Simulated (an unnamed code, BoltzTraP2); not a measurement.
# Band extrema and thermoelectric coefficients of AlAs, part 2 of 4

Wanted: the gap, valleys, effective masses and constant-relaxation-time transport of AlAs.

unnamed code; DFT LDA, scalar-relativistic, plane waves, PAW.

So far, gap on the ground-state mesh (eV): step 2 (a first look on a coarse mesh) 1.65; step 3 (relaxing cell and atoms, k-mesh 9×9×4, smearing width 0.02 eV) 1.68. The relaxed cell has a = 3.971, c = 6.529 Å (conventional setting).

### Step 5. Band mesh and path

A mesh of 18×18×10 points at fixed density shows where the extrema lie and feeds the interpolation.

Input file input.yaml:

```yaml
crystal:
  lattice:
    - [3.9710127804, 0.0, 0.0]
    - [-1.9855063902, 3.4389979466, 0.0]
    - [0.0, 0.0, 6.528579747]
  atoms:
    - { symbol: Al, position: [0.3333333333, 0.6666666667, 0.0007861102] }
    - { symbol: Al, position: [0.6666666667, 0.3333333333, 0.5007861102] }
    - { symbol: As, position: [0.3333333333, 0.6666666667, 0.3752138898] }
    - { symbol: As, position: [0.6666666667, 0.3333333333, 0.8752138898] }
kpoints:
  mp_grid: { grid: [9, 9, 4] }
  band_path:
    path:
      - [[0.0, 0.0, 0.0], [0.5, 0.0, 0.0], [0.33333333, 0.33333333, 0.0], [0.0, 0.0, 0.0], [0.0, 0.0, 0.5], [0.5, 0.0, 0.5], [0.33333333, 0.33333333, 0.5], [0.0, 0.0, 0.5]]
      - [[0.5, 0.0, 0.5], [0.5, 0.0, 0.0]]
      - [[0.33333333, 0.33333333, 0.5], [0.33333333, 0.33333333, 0.0]]
    npoints: 8
hamiltonian:
  xc: lda
scf:
  occupations: { method: gaussian, width: 0.01 }
  n_extra_bands: 10
output:
  eigenvalues: true
  boltztrap: { nscf_kmesh: [18, 18, 10] }
checkpoint:
  read: start.run
  write: ck
  compress: false
  write_wavefunctions: false
  write_every: 100000
```

The run is started by

```console
dft run input.yaml --threads 2 --pin off --max-ram 5120MiB --backend cpu --events-out ev --progress --plain --runs-dir out
```

Numbers of over 12 decimals in the logs are rounded to 6 here.

The log of the run:

```text
[...]
Crystal: 4 atoms, lattice volume = 89.156 Å³
Basis set: ecut = 420 eV, 1761 PW (Γ)
Bands: 28, of which v1, the nominal top of the filled ones, is band 18 counted from 1 (17 counted from 0)
Symmetry: 12 space group operations
[...]
k-points: 36 of 324 (time reversal used)
[...]
SCF iter   1: F=—  HF=-10574.963780 eV  |F-HF|=—  |Δ(HF+E_count)|=         —  Δρ=4.59e-7  dr2=1.69e-10  ethr=7.26e-8  ⟨swp⟩=3.0  Hψ=7594  notcnv=0
eigensolver tolerance schedule: the retry pair's looser diagonalisation over-reported the residual by 154383.63 of it (diagonalisation noise at an unbounded share of the residual, at the tolerance the schedule requests for it); recorded, not acted on — ethr = c·dr2/N_el stays at c = 1.0e-1
[...]
SCF iter   2: F=-10574.963780 eV  HF=-10574.963780 eV  |F-HF|=6.73e-11  |Δ(HF+E_count)|=   3.22e-8  Δρ=2.58e-7  dr2=6.93e-11  ethr=1.00e-12  ⟨swp⟩=5.2  Hψ=3304  notcnv=0
SCF 1 converged in 2 iterations: F = -10574.963780 eV  dr2 = 6.93e-11
[...]
NSCF: frozen V_eff on 75 k-points
[...]
SCF converged after 2 iterations
Free energy (F): -10574.963780 eV
[...]
Internal energy: -10574.963780 eV  (E = F + TS)
E sigma→0 (E₀):  -10574.963780 eV
Fermi energy:    7.252543 eV
[...]
--- Band table (eV; the first three rows and the last of 36) ---
  k-point 0: bands = [... 14 lower, 5.4270, 6.2778, 6.4114, 6.4114, 8.1555, 8.4078, 10.3931, 10.3931, ... 6 higher]
  k-point 1: bands = [... 14 lower, 5.5470, 5.5470, 6.2365, 6.2365, 8.3644, 9.3617, 10.5310, 10.5310, ... 6 higher]
  k-point 2: bands = [... 14 lower, 5.8652, 5.8652, 5.8652, 5.8652, 8.9393, 8.9393, 10.9724, 10.9724, ... 6 higher]
  k-point 35: bands = [... 14 lower, 2.8702, 2.8702, 5.0726, 5.0726, 9.0734, 9.0734, 10.9223, 10.9223, ... 6 higher]
```

It took 24 s on 2 threads of Arm Neoverse V2, shared host; peak memory 0.48 GiB; 47 s of CPU time.

Electronic bands along the path, in eV, zero at the Fermi level of the run; v1 is the highest filled band, c1 the lowest empty one:

```
    point     v4     v3     v2     v1    c1    c2    c3    c4
        Γ  -1.83  -0.97  -0.84  -0.84  0.90  1.16  3.14  3.14
  halfway  -3.63  -2.61  -1.64  -1.33  1.46  2.53  3.34  3.91
        M  -4.48  -3.13  -2.98  -1.77  0.81  2.15  2.89  3.74
  halfway  -4.49  -3.87  -3.08  -2.69  1.76  2.46  3.81  4.43
        K  -5.03  -3.55  -3.55  -3.38  1.20  5.06  5.06  5.34
  halfway  -4.15  -3.12  -1.91  -1.80  2.60  2.96  3.18  3.44
        Γ  -1.83  -0.97  -0.84  -0.84  0.90  1.16  3.14  3.14
  halfway  -1.71  -1.71  -1.02  -1.02  1.11  2.11  3.28  3.28
        A  -1.39  -1.39  -1.39  -1.39  1.69  1.69  3.72  3.72
  halfway  -2.91  -2.91  -2.07  -2.07  1.81  1.81  3.66  3.66
        L  -2.63  -2.63  -2.57  -2.57  1.01  1.01  2.22  2.22
  halfway  -3.69  -3.69  -2.30  -2.30  1.62  1.62  3.23  3.23
        H  -4.38  -4.38  -2.18  -2.18  1.82  1.82  3.67  3.67
  halfway  -2.90  -2.90  -2.60  -2.60  2.53  2.53  3.61  3.61
        A  -1.39  -1.39  -1.39  -1.39  1.69  1.69  3.72  3.72
jump to L  -2.63  -2.63  -2.57  -2.57  1.01  1.01  2.22  2.22
  halfway  -3.82  -2.98  -2.48  -2.04  1.00  1.04  3.01  3.57
        M  -4.48  -3.13  -2.98  -1.77  0.81  2.15  2.89  3.74
jump to H  -4.38  -4.38  -2.18  -2.18  1.82  1.82  3.67  3.67
  halfway  -4.86  -3.74  -2.89  -2.89  1.95  3.02  3.02  5.17
        K  -5.03  -3.55  -3.55  -3.38  1.20  5.06  5.06  5.34
```

On this path the gap is indirect, 1.62 eV, with the valence top at Γ and the conduction bottom between L and M. The least direct gap is 1.74 eV.

### Step 6. Locating the extrema

An extremum need not lie on a mesh point. Small steps around each candidate give slope and curvature, and a Newton step moves towards the true extremum.

input.yaml, the sections that differ from step 5:

```yaml
kpoints:
  mp_grid: { grid: [9, 9, 4] }
output:
  eigenvalues: true
  eigenstates:
    kpoints:
      - [0.0, -0.5, 0.4]
      - [0.030412532, -0.515206266, 0.4]
      - [0.0, -0.473661975, 0.4]
      - [0.0, -0.5, 0.45]
      - [0.021504907, -0.492128658, 0.4]
      - [0.021504907, -0.52937625, 0.4]
      - [0.021504907, -0.510752454, 0.435355339]
      - [0.021504907, -0.510752454, 0.364644661]
      - [0.0, -0.481376204, 0.435355339]
      - [0.0, -0.481376204, 0.364644661]
      - [-0.030412532, -0.484793734, 0.4]
      - [0.0, -0.526338025, 0.4]
      - [0.0, -0.5, 0.35]
      - [-0.021504907, -0.507871342, 0.4]
      - [-0.021504907, -0.47062375, 0.4]
      - [-0.021504907, -0.489247546, 0.364644661]
      - [-0.021504907, -0.489247546, 0.435355339]
      - [0.0, -0.518623796, 0.364644661]
      - [0.0, -0.518623796, 0.435355339]
# crystal, hamiltonian, scf, checkpoint: as in step 5
```

The log of the run:

```text
[...]
Crystal: 4 atoms, lattice volume = 89.156 Å³
Basis set: ecut = 420 eV, 1761 PW (Γ)
Bands: 28, of which v1, the nominal top of the filled ones, is band 18 counted from 1 (17 counted from 0)
Symmetry: 12 space group operations
[...]
k-points: 36 of 324 (time reversal used)
[...]
SCF iter   2: F=-10574.963780 eV  HF=-10574.963780 eV  |F-HF|=6.73e-11  |Δ(HF+E_count)|=   3.22e-8  Δρ=2.58e-7  dr2=6.93e-11  ethr=1.00e-12  ⟨swp⟩=5.2  Hψ=3304  notcnv=0
SCF 1 converged in 2 iterations: F = -10574.963780 eV  dr2 = 6.93e-11
[...]
SCF converged after 2 iterations
Free energy (F): -10574.963780 eV
[...]
Internal energy: -10574.963780 eV  (E = F + TS)
E sigma→0 (E₀):  -10574.963780 eV
Fermi energy:    7.252543 eV
[...]
--- Band table (eV; the first three rows and the last of 36) ---
  k-point 0: bands = [... 14 lower, 5.4270, 6.2778, 6.4114, 6.4114, 8.1555, 8.4078, 10.3931, 10.3931, ... 6 higher]
  k-point 1: bands = [... 14 lower, 5.5470, 5.5470, 6.2365, 6.2365, 8.3644, 9.3617, 10.5310, 10.5310, ... 6 higher]
  k-point 2: bands = [... 14 lower, 5.8652, 5.8652, 5.8652, 5.8652, 8.9393, 8.9393, 10.9724, 10.9724, ... 6 higher]
  k-point 35: bands = [... 14 lower, 2.8702, 2.8702, 5.0726, 5.0726, 9.0734, 9.0734, 10.9223, 10.9223, ... 6 higher]
```

Run time: 4.6 s. Hardware: 2 threads; peak memory 0.33 GiB; 8.9 s of CPU time.

### Step 7. Locating the extrema

input.yaml, the sections that differ from step 6:

```yaml
output:
  eigenvalues: true
  eigenstates:
    kpoints:
      - [0.0, -0.5, 0.370737735]
      - [0.010137511, -0.505068755, 0.370737735]
      - [0.0, -0.491220658, 0.370737735]
      - [0.0, -0.5, 0.387404402]
      - [0.007168302, -0.497376219, 0.370737735]
      - [0.007168302, -0.509792083, 0.370737735]
      - [0.007168302, -0.503584151, 0.382522848]
      - [0.007168302, -0.503584151, 0.358952622]
      - [0.0, -0.493792068, 0.382522848]
      - [0.0, -0.493792068, 0.358952622]
      - [-0.010137511, -0.494931245, 0.370737735]
      - [0.0, -0.508779342, 0.370737735]
      - [0.0, -0.5, 0.354071068]
      - [-0.007168302, -0.502623781, 0.370737735]
      - [-0.007168302, -0.490207917, 0.370737735]
      - [-0.007168302, -0.496415849, 0.358952622]
      - [-0.007168302, -0.496415849, 0.382522848]
      - [0.0, -0.506207932, 0.358952622]
      - [0.0, -0.506207932, 0.382522848]
# crystal, kpoints, hamiltonian, scf, checkpoint: as in step 6
```

The log of the run:

```text
[...]
Crystal: 4 atoms, lattice volume = 89.156 Å³
Basis set: ecut = 420 eV, 1761 PW (Γ)
Bands: 28, of which v1, the nominal top of the filled ones, is band 18 counted from 1 (17 counted from 0)
Symmetry: 12 space group operations
[...]
k-points: 36 of 324 (time reversal used)
[...]
--- Band table (eV; the first three rows and the last of 36) ---
  k-point 0: bands = [... 14 lower, 5.4270, 6.2778, 6.4114, 6.4114, 8.1555, 8.4078, 10.3931, 10.3931, ... 6 higher]
  k-point 1: bands = [... 14 lower, 5.5470, 5.5470, 6.2365, 6.2365, 8.3644, 9.3617, 10.5310, 10.5310, ... 6 higher]
  k-point 2: bands = [... 14 lower, 5.8652, 5.8652, 5.8652, 5.8652, 8.9393, 8.9393, 10.9724, 10.9724, ... 6 higher]
  k-point 35: bands = [... 14 lower, 2.8702, 2.8702, 5.0726, 5.0726, 9.0734, 9.0734, 10.9223, 10.9223, ... 6 higher]
[key lines of the parts left out:]
SCF converged after 2 iterations
Free energy (F): -10574.963780 eV
Fermi energy:    7.252543 eV
```

Elapsed: 4.4 s, on 2 threads; peak memory 0.33 GiB; 8.5 s of CPU time.

### Step 8. Curvature at the band edges

The curvature is taken from levels at small steps around each extremum, in 13 directions and at two step lengths.

input.yaml, the sections that differ from step 7:

```yaml
output:
  eigenvalues: true
  eigenstates:
    kpoints:
      - [0.0, -0.5, 0.371743135]
      - [0.005056051, -0.502528025, 0.371743135]
      - [0.0, -0.495621332, 0.371743135]
      - [0.0, -0.5, 0.380055581]
      - [0.003575168, -0.498691398, 0.371743135]
      - [0.003575168, -0.50488377, 0.371743135]
      - [0.003575168, -0.501787584, 0.377620922]
      - [0.003575168, -0.501787584, 0.365865348]
      [... 204 more points cut here ...]
# crystal, kpoints, hamiltonian, scf, checkpoint: as in step 7
```

The log of the run:

```text
[...]
Crystal: 4 atoms, lattice volume = 89.156 Å³
Basis set: ecut = 420 eV, 1761 PW (Γ)
Bands: 28, of which v1, the nominal top of the filled ones, is band 18 counted from 1 (17 counted from 0)
Symmetry: 12 space group operations
[...]
k-points: 36 of 324 (time reversal used)
[...]
SCF iter   2: F=-10574.963780 eV  HF=-10574.963780 eV  |F-HF|=6.73e-11  |Δ(HF+E_count)|=   3.22e-8  Δρ=2.58e-7  dr2=6.93e-11  ethr=1.00e-12  ⟨swp⟩=5.2  Hψ=3304  notcnv=0
SCF 1 converged in 2 iterations: F = -10574.963780 eV  dr2 = 6.93e-11
[...]
SCF converged after 2 iterations
Free energy (F): -10574.963780 eV
[...]
Internal energy: -10574.963780 eV  (E = F + TS)
E sigma→0 (E₀):  -10574.963780 eV
Fermi energy:    7.252543 eV
[...]
--- Band table (eV; the first three rows and the last of 36) ---
  k-point 0: bands = [... 14 lower, 5.4270, 6.2778, 6.4114, 6.4114, 8.1555, 8.4078, 10.3931, 10.3931, ... 6 higher]
  k-point 1: bands = [... 14 lower, 5.5470, 5.5470, 6.2365, 6.2365, 8.3644, 9.3617, 10.5310, 10.5310, ... 6 higher]
  k-point 2: bands = [... 14 lower, 5.8652, 5.8652, 5.8652, 5.8652, 8.9393, 8.9393, 10.9724, 10.9724, ... 6 higher]
  k-point 35: bands = [... 14 lower, 2.8702, 2.8702, 5.0726, 5.0726, 9.0734, 9.0734, 10.9223, 10.9223, ... 6 higher]
```

The job ended after 21 s (2 threads; peak memory 0.47 GiB; 41 s of CPU time).

Numbers from this step:

```
gap                             : 1.616 eV
least direct gap at the extrema : 1.744 eV
```

Principal masses from central differences at 0.008 and 0.03 1/Å; none where several bands meet, where no mass tensor could be fitted or where the gap at the point is too small for a parabola. Band extrema:

| band | point | k1 | k2 | k3 | valleys in the zone | degeneracy | E - E_VBM (eV) | direct gap there (eV) | m1 (m_e) | m2 (m_e) | m3 (m_e) | DOS mass of one valley (m_e) | conductivity mass (m_e) | non-parabolicity (1/eV) |
| --- | --- | --- | --- | --- | --- | --- | --- | --- | --- | --- | --- | --- | --- | --- |
| conduction | (0,-0.5,0.37) | 0 | -0.5 | 0.3717 | 6 | 1 | 1.616 | 3.067 | 0.186 | 0.219 | 3.41 | 0.517 | 0.293 | - |
| conduction | M | 0 | -0.5 | 0 | 3 | 1 | 1.646 | 2.571 | 0.124 | 1.06 | 1.06 | 0.518 | 0.301 | - |
| conduction | Γ | 0 | 0 | 0 | 1 | 1 | 1.744 | 1.744 | 0.131 | 0.131 | 1.04 | 0.261 | 0.184 | - |
| valence | Γ | 0 | 0 | 0 | 1 | 2 | 0 | 1.744 | - | - | - | - | - | - |

Cartesian directions of the cell. Directional masses, by row:

```csv
band,point,branch from the edge,offset from the edge (eV),m along 100 (m_e),m along 010 (m_e),m along 001 (m_e),m along 110 (m_e),m along 101 (m_e),m along 011 (m_e),m along 111 (m_e)
conduction,"(0,-0.5,0.37)",1,0,0.219,3.36,0.186,0.411,0.201,0.353,0.293
conduction,M,1,0,0.124,1.06,1.06,0.222,0.222,1.06,0.301
conduction,Γ,1,0,0.131,0.131,1.04,0.131,0.232,0.232,0.184
valence,Γ,1,0,1.4,1.43,1.15,1.42,1.27,1.27,1.32
valence,Γ,2,0,0.112,0.112,1.15,0.112,0.204,0.204,0.16
```

The refined gap is 1.616 eV, 67 meV under the value on the ground-state mesh, which misses an extremum.

(Part 2 of 4 ends here.)

[Launcher and loader lines and one remark on files are left out of these logs.]

[Logs are printed without paths, hosts, clocks, repeated set-up lines and the standing remarks that a program may print on its own settings, such as how far it seeks lower states.]

[Hosts, paths, dates, database ids (printed as entryN), source tags and the programs' standing remarks are cut or masked in the printed files.]
